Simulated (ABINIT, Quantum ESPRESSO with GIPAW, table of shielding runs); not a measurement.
# What the valence ZORA terms do to the shieldings of AgI in space group F-43m, part 2 of 2

Aim: the absolute shielding of each site of AgI in space group F-43m by linear response (GIPAW) and by the converse method, at several levels, with their costs.

ABINIT 10.8.3 and Quantum ESPRESSO with GIPAW.

So far: The structure; GIPAW: ground state; GIPAW: response.

The database entry behind the starting cell differs from later determinations by our own check (about 0.3 % short), so it need not match the best structure at ambient conditions.

### Step 4. Converse method: dipole on I1; PBE, zora 0, 18 Ha, 4×4×4 (4 shifts)

Level of this step: DFT, PBE, plane-wave PAW (JTH 2.0), scalar-relativistic datasets, non-relativistic dipole terms (zora 0), shielding from the orbital moment that a nuclear dipole induces (ABINIT).

A nuclear dipole of one atomic unit is put on one atom. The ground state with the dipole is followed by the k-derivatives of the wave functions, and the induced orbital moment, with its sign turned, is the shielding tensor applied to the dipole's direction; the site's symmetry gives the rest. The dipole breaks time reversal, so the whole zone is sampled. JTH 2.0 datasets hold the cores' Lamb term.

The input, run.abi:

```
ndtset 2
acell 3*1.0 Angstrom
rprim
  0.00000000 3.23650000 3.23650000
  3.23650000 0.00000000 3.23650000
  3.23650000 3.23650000 0.00000000
natom 2
ntypat 2
znucl 53 47
typat 1 2
xred
  0.75000000 0.75000000 0.75000000
  0.00000000 0.00000000 0.00000000
pseudos "I_PBE_JTH.xml, Ag_PBE_JTH.xml"
ecut 18
pawecutdg 36
pawovlp -1
kptopt 3
ngkpt 4 4 4
nshiftk 4
shiftk 0.5 0.5 0.5  0.5 0 0  0 0.5 0  0 0 0.5
nband 9
occopt 1
nsym 1
symmorphi 0
istwfk *1
chkprim 0
chksymbreak 0
chksymtnons 0
optforces 0
optstress 0
pawcpxocc 2
usexcnhat 0
paral_atom 0
paral_kgb 0
prtden 0
prteig 0
prtebands 0
prtgsr 0
natnd 1
iatnd 1
atndlist 1 0 0
tolvrs1 1d-11
nstep1 50
rfddk2 1
rfdir2 1 1 1
iscf2 -3
getwfk2 -1
orbmag2 2
tolwfr2 1d-18
nstep2 30
prtwf2 0
```

On the command line:

```sh
$ abinit run.abi > log
```

Numbers of over 12 decimals in the logs are rounded to 6 here.

Log:

```text
DATASET    1 : space group P1 (#  1); Bravais aP (primitive triclinic)
[...]
Values of the parameters that define the memory need for DATASET  1.
     intxc =       0    ionmov =       0      iscf =      17    lmnmax =      18
     lnmax =       6     mgfft =      36  mpssoang =       3    mqgrid =    3001
     natom =       2  nloc_mem =       2    nspden =       1   nspinor =       1
    nsppol =       1      nsym =       1    n1xccc =       1    ntypat =       2
    occopt =       1   xclevel =       2
       mpw =        1684          nfft =       46656          nkpt =         256
 PAW method is used; the additional fine FFT grid is defined by:
   mgfftf=        48    nfftf =    110592
[...]
DATASET    2 : space group P1 (#  1); Bravais aP (primitive triclinic)
[...]
Values of the parameters that define the memory need for DATASET  2 (RF).
     intxc =       0      iscf =      -3    lmnmax =      18     lnmax =       6
     mgfft =      36  mpssoang =       3    mqgrid =    3001     natom =       2
  nloc_mem =       2    nspden =       1   nspinor =       1    nsppol =       1
      nsym =       1    n1xccc =       1    ntypat =       2    occopt =       1
   xclevel =       2
      nfft =       46656          nkpt =         256
[...]
acell      1.8897261259E+00  1.8897261259E+00  1.8897261259E+00 Bohr
              amu      1.26904470E+02  1.07868200E+02
         atndlist      1.0000000000E+00  0.0000000000E+00  0.0000000000E+00
[...]
ecut      1.80000000E+01 Hartree
           getwfk1          0
           getwfk2         -1
            iatnd        1    0
             iscf1         17
             iscf2         -3
              ixc     -101130
           jdtset        1    2
     [kpt list left out]
           kptopt           3
         kptrlatt        4   -4    4     -4    4    4     -4   -4    4
[...]
natnd           1
            natom           2
            nband           9
           ndtset           2
            ngfft          36      36      36
          ngfftdg          48      48      48
             nkpt         256
            nstep1         50
            nstep2         30
             nsym           1
           ntypat           2
        nucdipmom      1.0000000000E+00  0.0000000000E+00  0.0000000000E+00
[...]
occ      2.000000  2.000000  2.000000  2.000000  2.000000  2.000000
[...]
optforces           0
        optstress           0
           orbmag1          0
           orbmag2          2
        pawcpxocc           2
        pawecutdg      3.60000000E+01 Hartree
          pawovlp     -1.0000000000E+00
[...]
rfddk1          0
            rfddk2          1
            rprim      0.0000000000E+00  3.2365000000E+00  3.2365000000E+00
[...]
shiftk      5.00000000E-01  5.00000000E-01  5.00000000E-01
          spgroup           1
        symmorphi           0
           tolvrs1     1.00000000E-11
           tolvrs2     0.00000000E+00
           tolwfr1     0.00000000E+00
           tolwfr2     1.00000000E-18
            typat      1  2
        usexcnhat           0
           useylm           1
     [wtk list left out]
[...]
xred      7.5000000000E-01  7.5000000000E-01  7.5000000000E-01
[...]
znucl       53.00000   47.00000
[...]
dimensions: {natom: 2, nkpt: 256, mband: 9, nsppol: 1, nspinor: 1, nspden: 1, mpw: 1684, }
cutoff_energies: {ecut:  18.0, pawecutdg:  36.0, }
electrons: {nelect:   1.80000000E+01, charge:   0.00000000E+00, occopt:   1.00000000E+00, tsmear:   1.00000000E-02, }
[...]
Unit cell volume ucvol=  4.5756567E+02 bohr^3
[...]
Coarse grid specifications (used for wave-functions):
[...]
Fine grid specifications (used for densities):
[...]
2.22430729E+03                                ecore*ucvol(ha*bohr**3)
[...]
solver: {iscf: 17, nstep: 50, nline: 4, wfoptalg: 10, }
tolerances: {tolvrs: 1.00E-11, }
[...]
ETOT  1  -49.858990219899    -4.986E+01 8.182E-02 1.204E+00
 ETOT  2  -49.905184440058    -4.619E-02 1.208E-03 4.145E-01
 ETOT  3  -49.903469138378     1.715E-03 1.352E-04 3.409E-02
 ETOT  4  -49.903528518821    -5.938E-05 1.322E-05 6.917E-03
 ETOT  5  -49.903504224439     2.429E-05 3.360E-06 7.679E-04
 ETOT  6  -49.903514657653    -1.043E-05 9.042E-07 2.524E-04
 ETOT  7  -49.903513251125     1.407E-06 1.531E-07 3.939E-05
 ETOT  8  -49.903513640050    -3.889E-07 1.489E-08 2.209E-06
 ETOT  9  -49.903513780201    -1.402E-07 3.424E-09 1.739E-06
 ETOT 10  -49.903513768364     1.184E-08 2.529E-09 1.260E-07
 ETOT 11  -49.903513767403     9.610E-10 1.352E-10 7.877E-09
 ETOT 12  -49.903513767434    -3.097E-11 2.348E-12 1.063E-10
 ETOT 13  -49.903513767442    -7.631E-12 2.290E-13 4.776E-10
 ETOT 14  -49.903513767440     1.336E-12 6.259E-13 2.395E-11
 ETOT 15  -49.903513767440     3.766E-13 1.397E-15 2.745E-11
 ETOT 16  -49.903513767440    -1.918E-13 1.493E-14 6.634E-13

[...]
f-sum rule ratio=    7.9655283660E-01
 Expectation of eigenvalue derivatives (hartree) for nkpt= 256  k points:
  (in case of degenerate eigenvalues, averaged derivative)
 [levels by k-point left out]

 Nine components of 2nd-order total energy (hartree) are
 1,2,3: 0th-order hamiltonian combined with 1st-order wavefunctions
     kin0=   3.02875767E+01 eigvalue=   6.09458550E+00  local=  -1.59335795E+01  nclr dpl0=  -2.86696046E-07
 4,5,6: 1st-order hamiltonian combined with 1st and 0th-order wfs
     kin1=  -2.26980805E+01  Hartree=   0.00000000E+00     xc=   0.00000000E+00  nclr dpl1=   1.14958792E-09
 7,8,9: eventually, occupation + non-local contributions
    edocc=   0.00000000E+00     enl0=  -1.38424346E+00   enl1=  -1.54444327E+01
 10: eventually, PAW "on-site" Hxc contribution: epaw1=   0.00000000E+00
 1-10 gives the relaxation energy (to be shifted if some occ is /=2.0)
   erelax=  -1.90781742E+01
 11 Contribution from 1st-order change of wavefunctions overlap
 eovl1 =  -6.91763769E-03
  No Ewald or frozen-wf contrib.: the relaxation energy is the total one
 2DEtotal=   -0.1907817423E+02 Ha. Also 2DEtotal=   -0.519143567736E+03 eV
    (  non-var. 2DEtotal :   -1.9078174224E+01 Ha)
[...]
symkpt : not enough symmetry to change the number of k points.

 Initialisation of the first-order wave-functions :
  ireadwf=   0
[...]
solver: {iscf: -3, nstep: 30, nline: 4, wfoptalg: 10, }
tolerances: {tolwfr: 1.00E-18, }
[...]
At SCF step   13   max residual=  9.99E-19 < tolwfr=  1.00E-18 =>converged.
[...]
----iterations are completed or convergence reached----
[...]
f-sum rule ratio=    7.9655283608E-01
 Expectation of eigenvalue derivatives (hartree) for nkpt= 256  k points:
  (in case of degenerate eigenvalues, averaged derivative)
 [levels by k-point left out]

 Nine components of 2nd-order total energy (hartree) are
 1,2,3: 0th-order hamiltonian combined with 1st-order wavefunctions
     kin0=   3.02875767E+01 eigvalue=   6.09458549E+00  local=  -1.59335795E+01  nclr dpl0=  -2.86696013E-07
 4,5,6: 1st-order hamiltonian combined with 1st and 0th-order wfs
     kin1=  -2.26980805E+01  Hartree=   0.00000000E+00     xc=   0.00000000E+00  nclr dpl1=   1.14959223E-09
 7,8,9: eventually, occupation + non-local contributions
    edocc=   0.00000000E+00     enl0=  -1.38424345E+00   enl1=  -1.54444327E+01
 10: eventually, PAW "on-site" Hxc contribution: epaw1=   0.00000000E+00
 1-10 gives the relaxation energy (to be shifted if some occ is /=2.0)
   erelax=  -1.90781742E+01
 11 Contribution from 1st-order change of wavefunctions overlap
 eovl1 =  -6.91763769E-03
  No Ewald or frozen-wf contrib.: the relaxation energy is the total one
 2DEtotal=   -0.1907817422E+02 Ha. Also 2DEtotal=   -0.519143567489E+03 eV
    (  non-var. 2DEtotal :   -1.9078174215E+01 Ha)
[...]
symkpt : not enough symmetry to change the number of k points.

 Initialisation of the first-order wave-functions :
  ireadwf=   0
[...]
solver: {iscf: -3, nstep: 30, nline: 4, wfoptalg: 10, }
tolerances: {tolwfr: 1.00E-18, }
[...]
ETOT  4  -19.078173996356     -7.064E-06 3.101E-06 0.000E+00
 ETOT  5  -19.078174211097     -2.147E-07 4.767E-08 0.000E+00
 ETOT  6  -19.078174217858     -6.762E-09 3.163E-09 0.000E+00
 ETOT  7  -19.078174218075     -2.163E-10 5.046E-11 0.000E+00
 ETOT  8  -19.078174218082     -6.935E-12 3.290E-12 0.000E+00
 ETOT  9  -19.078174218082     -2.238E-13 5.464E-14 0.000E+00
 ETOT 10  -19.078174218082     -3.553E-15 3.527E-15 0.000E+00
 ETOT 11  -19.078174218082      3.553E-15 6.082E-17 0.000E+00
 ETOT 12  -19.078174218082     -3.553E-15 3.892E-18 0.000E+00
 ETOT 13  -19.078174218082     -7.105E-15 9.992E-19 0.000E+00

 At SCF step   13   max residual=  9.99E-19 < tolwfr=  1.00E-18 =>converged.
[...]
----iterations are completed or convergence reached----
[...]
f-sum rule ratio=    7.9655283605E-01
 Expectation of eigenvalue derivatives (hartree) for nkpt= 256  k points:
  (in case of degenerate eigenvalues, averaged derivative)
 [levels by k-point left out]

 Nine components of 2nd-order total energy (hartree) are
 1,2,3: 0th-order hamiltonian combined with 1st-order wavefunctions
     kin0=   3.02875767E+01 eigvalue=   6.09458549E+00  local=  -1.59335795E+01  nclr dpl0=  -2.86696004E-07
 4,5,6: 1st-order hamiltonian combined with 1st and 0th-order wfs
     kin1=  -2.26980805E+01  Hartree=   0.00000000E+00     xc=   0.00000000E+00  nclr dpl1=   1.14957066E-09
 7,8,9: eventually, occupation + non-local contributions
    edocc=   0.00000000E+00     enl0=  -1.38424346E+00   enl1=  -1.54444327E+01
 10: eventually, PAW "on-site" Hxc contribution: epaw1=   0.00000000E+00
 1-10 gives the relaxation energy (to be shifted if some occ is /=2.0)
   erelax=  -1.90781742E+01
 11 Contribution from 1st-order change of wavefunctions overlap
 eovl1 =  -6.91763768E-03
  No Ewald or frozen-wf contrib.: the relaxation energy is the total one
 2DEtotal=   -0.1907817422E+02 Ha. Also 2DEtotal=   -0.519143567516E+03 eV
    (  non-var. 2DEtotal :   -1.9078174216E+01 Ha)
[...]
Orbital magnetic moment computed with DFPT derivative wavefunctions

 Orbital magnetic moment, Cartesian directions :
 -5.11140109E-03 -7.26949393E-10  3.78482109E-10

 Chern vector, Cartesian directions :
 -6.22654377E-06 -5.08531219E-12  8.43285997E-12

 Orbital magnetic moment, term-by-term breakdown :
     rho(1) CC :   1.40394589E-03 -8.20372092E-10  1.16988455E-09
    rho(1) VV1 :   4.61911516E-05 -3.29013223E-12  1.07020129E-12
    rho(1) VV2 :   3.29523762E-08  7.39145090E-16 -3.50796253E-15
     rho(0) NL :   2.44223908E-04 -9.05093537E-11 -3.07159841E-10
   <L_R> terms :  -1.11613598E-03  1.87221534E-10 -4.85309215E-10
 <A0.An> terms :   7.40516226E-06 -8.79019414E-17 -7.76583970E-17
    Lamb terms :  -5.69706417E-03  0.00000000E+00  0.00000000E+00
 Chern vector, term-by-term breakdown :
  Ch CC :  -5.62904936E-06 -5.14802073E-12  8.49178889E-12
 Ch vv1 :  -5.97494411E-07  6.27085371E-14 -5.89289223E-14
 Ch vv2 :  -1.96868986E-22  4.02362923E-22  4.42590981E-22
[...]
---- first-order wavefunction calculations are completed ----

 respfn : d/dk was computed, but no 2DTE, so no DDB output.

== END DATASET(S) ==

[key lines of the parts left out:]
Total energy DC (eV): -3.38308403592152E+05
```

Along the dipole the shielding is 5111.4 ppm. The Chern vector, which should vanish, has length 6.2e-06. In mesh series on salts like this, lengths over 2.5e-7 went with errors from several ppm on light ions to many hundreds on heavy ones, so the run counts as not converged.

### Step 5. Converse method: dipole on I1; PBE, zora 0, 18 Ha, 3×3×3 (4 shifts)

Against the first converse run the mesh is changed, to see how fast the orbital moment converges.

Edit run.abi of step 4 so:

```diff
@@ -18,3 +18,3 @@
 kptopt 3
-ngkpt 4 4 4
+ngkpt 3 3 3
 nshiftk 4
```

On the command line:

```sh
$ abinit run.abi > log
```

Log:

```text
[... set-up and SCF cycles left out ...]

 Orbital magnetic moment computed with DFPT derivative wavefunctions

 Orbital magnetic moment, Cartesian directions :
 -5.06316216E-03  6.24120176E-10  1.14880620E-10

 Chern vector, Cartesian directions :
 -7.01575093E-06 -6.51676974E-11  1.24161142E-10

 Orbital magnetic moment, term-by-term breakdown :
     rho(1) CC :   1.45321306E-03  5.20149352E-10 -7.29432054E-10
    rho(1) VV1 :   4.52792198E-05  8.56625733E-12 -3.09942700E-12
    rho(1) VV2 :   3.27817428E-08  8.34912877E-15  2.59546212E-14
     rho(0) NL :   2.43520116E-04 -1.17914901E-09  1.12363033E-09
   <L_R> terms :  -1.11554634E-03  1.27454549E-09 -2.76244691E-10
 <A0.An> terms :   7.40317872E-06 -2.57734117E-16  5.07643565E-16
    Lamb terms :  -5.69706417E-03  0.00000000E+00  0.00000000E+00
 Chern vector, term-by-term breakdown :
  Ch CC :  -6.41106183E-06 -6.51697410E-11  1.24346455E-10
 Ch vv1 :  -6.04689101E-07  2.04360672E-15 -1.85312461E-13
 Ch vv2 :  -1.39803863E-21  1.74713575E-21  6.62344348E-22
[...]
---- first-order wavefunction calculations are completed ----

 respfn : d/dk was computed, but no 2DTE, so no DDB output.

== END DATASET(S) ==
```

Along the dipole the shielding is 5063.2 ppm. The Chern vector, which should vanish, has length 7.0e-06. In mesh series on salts like this, lengths over 2.5e-7 went with errors from several ppm on light ions to many hundreds on heavy ones, so the run counts as not converged.

### Step 6. Converse method: dipole on I1; PBE, zora 3, 18 Ha, 3×3×3 (4 shifts)

Against a zora 0 run on the same mesh, two-component wave functions with spin-orbit coupling and the ZORA dipole terms are switched on, to see what they add.

Edit run.abi of step 5 so:

```diff
@@ -21,4 +21,6 @@
 shiftk 0.5 0.5 0.5  0.5 0 0  0 0.5 0  0 0 0.5
-nband 9
+nband 18
 occopt 1
+zora 3
+nspinor 2
 nsym 1
```

On the command line:

```sh
$ abinit run.abi > log
```

Log:

```text
[... set-up and SCF cycles left out ...]

 Orbital magnetic moment computed with DFPT derivative wavefunctions

 Orbital magnetic moment, Cartesian directions :
 -5.32528449E-03 -8.63523229E-10  7.05244923E-10

 Chern vector, Cartesian directions :
 -1.58392454E-06 -5.69905111E-12  1.18848453E-11

 Orbital magnetic moment, term-by-term breakdown :
     rho(1) CC :   1.56618739E-03 -1.97080145E-10  4.01323310E-10
    rho(1) VV1 :   9.40068394E-05 -9.94170723E-13 -4.47201997E-13
    rho(1) VV2 :   5.82276447E-08 -1.65840312E-14  2.07591266E-14
     rho(0) NL :  -2.29753609E-04 -7.95164180E-10  8.77928468E-10
   <L_R> terms :  -1.06616703E-03  1.29731787E-10 -5.73580500E-10
 <A0.An> terms :   7.44785800E-06  6.37475941E-17  8.66751327E-17
    Lamb terms :  -5.69706417E-03  0.00000000E+00  0.00000000E+00
 Chern vector, term-by-term breakdown :
  Ch CC :  -5.83526412E-07 -5.68634865E-12  1.18203557E-11
 Ch vv1 :  -1.00039813E-06 -1.27024545E-14  6.44896112E-14
 Ch vv2 :   1.20478856E-21 -1.33116405E-21  1.25825100E-21
[...]
---- first-order wavefunction calculations are completed ----

 respfn : d/dk was computed, but no 2DTE, so no DDB output.

== END DATASET(S) ==
```

Along the dipole the shielding is 5325.3 ppm. The Chern vector, which should vanish, has length 1.6e-06. In mesh series on salts like this, lengths over 2.5e-7 went with errors from several ppm on light ions to many hundreds on heavy ones, so the run counts as not converged.

### Step 7. All levels side by side

The runs with the dipole on the other atom differ from those above in iatnd alone.

```
                               level  dipole on  shielding along it (ppm)  Chern vector
PBE, zora 0, 18 Ha, 4×4×4 (4 shifts)         I1                    5111.4       6.2e-06
PBE, zora 0, 18 Ha, 4×4×4 (4 shifts)        Ag2                    2612.5       1.0e-06
PBE, zora 0, 18 Ha, 3×3×3 (4 shifts)         I1                    5063.2       7.0e-06
PBE, zora 0, 18 Ha, 3×3×3 (4 shifts)        Ag2                    2601.8       1.7e-06
PBE, zora 3, 18 Ha, 3×3×3 (4 shifts)         I1                    5325.3       1.6e-06
PBE, zora 3, 18 Ha, 3×3×3 (4 shifts)        Ag2                    3161.8       2.1e-07
```

Isotropic shieldings in ppm, all without the macroscopic shape term. Core time is summed over the runs of a row, on shared hosts.

| method | functional | relativity | cutoff | mesh | core time | σ I1 | σ Ag2 |
| --- | --- | --- | --- | --- | --- | --- | --- |
| GIPAW (in doubt) | PBE | scalar | 70 Ry | 6×6×6 | 10 min | 4400.3 | 2606.0 |
| converse (too coarse for a site) | PBE | zora 0 | 18 Ha | 4×4×4, 4 shifts | – | 5111.4 | 2612.5 |
| converse (too coarse for a site) | PBE | zora 0 | 18 Ha | 3×3×3, 4 shifts | – | 5063.2 | 2601.8 |
| converse (too coarse for a site) | PBE | zora 3 | 18 Ha | 3×3×3, 4 shifts | – | 5325.3 | 3161.8 |

### Step 8. What came out

* σ_iso of 127I (I1), GIPAW, in doubt: 4400.3 ppm
* σ_iso of 127I (I1), converse, zora 0, not converged: 5111.4 ppm
* σ_iso of 109Ag (Ag2), GIPAW, in doubt: 2606.0 ppm
* σ_iso of 109Ag (Ag2), converse, zora 0, not converged: 2612.5 ppm

What this shows: On the finest mesh the Chern vector is over 2.5e-7 for the dipole on Ag2 and I1, so the converse value there is not converged with mesh or cutoff. The converse values lie +711.1 ppm (I1) and +6.5 ppm (Ag2) from GIPAW's, which are in doubt themselves. The two sets of PAW files freeze different cores on Ag2 (4476 against 4674 ppm), so valence and core share the total differently. GIPAW's own mesh and cutoff were not varied. From mesh 3×3×3, 4 shifts to 4×4×4, 4 shifts the converse values move by +48.2 ppm (I1) and +10.8 ppm (Ag2). Going from zora 0 to zora 3 on the same mesh moves I1 by +262.1 ppm and Ag2 by +560.1 ppm. These runs aren't converged for every site and their mesh errors needn't cancel, but the change is over three times the last mesh step on every site. That step holds the scalar ZORA dipole terms as well as spin-orbit coupling, for the valence alone: the frozen cores keep their Lamb term, so their own relativistic and spin response, hundreds to thousands of ppm on an atom as heavy as I, is missing. The spin response has no exchange-correlation kernel (nspden 1). The GIPAW run fails our soundness test (its mesh may be too coarse for these ions, by the f-sum rule or their weight), so its values are no yardstick here and agreement or difference proves little. pw.x replaced augmentation functions and says that this moves results, a possible part of the difference between the programs. This build of gipaw.x prints that it isn't audited and that its numbers are no references by themselves. Atoms are fixed at the given structure, with no thermal motion. The shape term of a sphere, left out, would add about 19 ppm to every shielding, by GIPAW's valence susceptibility.

[Banner, clock, file and dataset-listing lines were taken out of the logs.]

[Logs are printed without paths, hosts, clocks, repeated set-up lines and the standing remarks that a program may print on its own settings, such as how far it seeks lower states.]

[Hosts, paths, dates, database ids (printed as entryN), source tags and the programs' standing remarks are cut or masked in the printed files.]

[This study's Quantum ESPRESSO runs used a patched development version (8.0dev).]
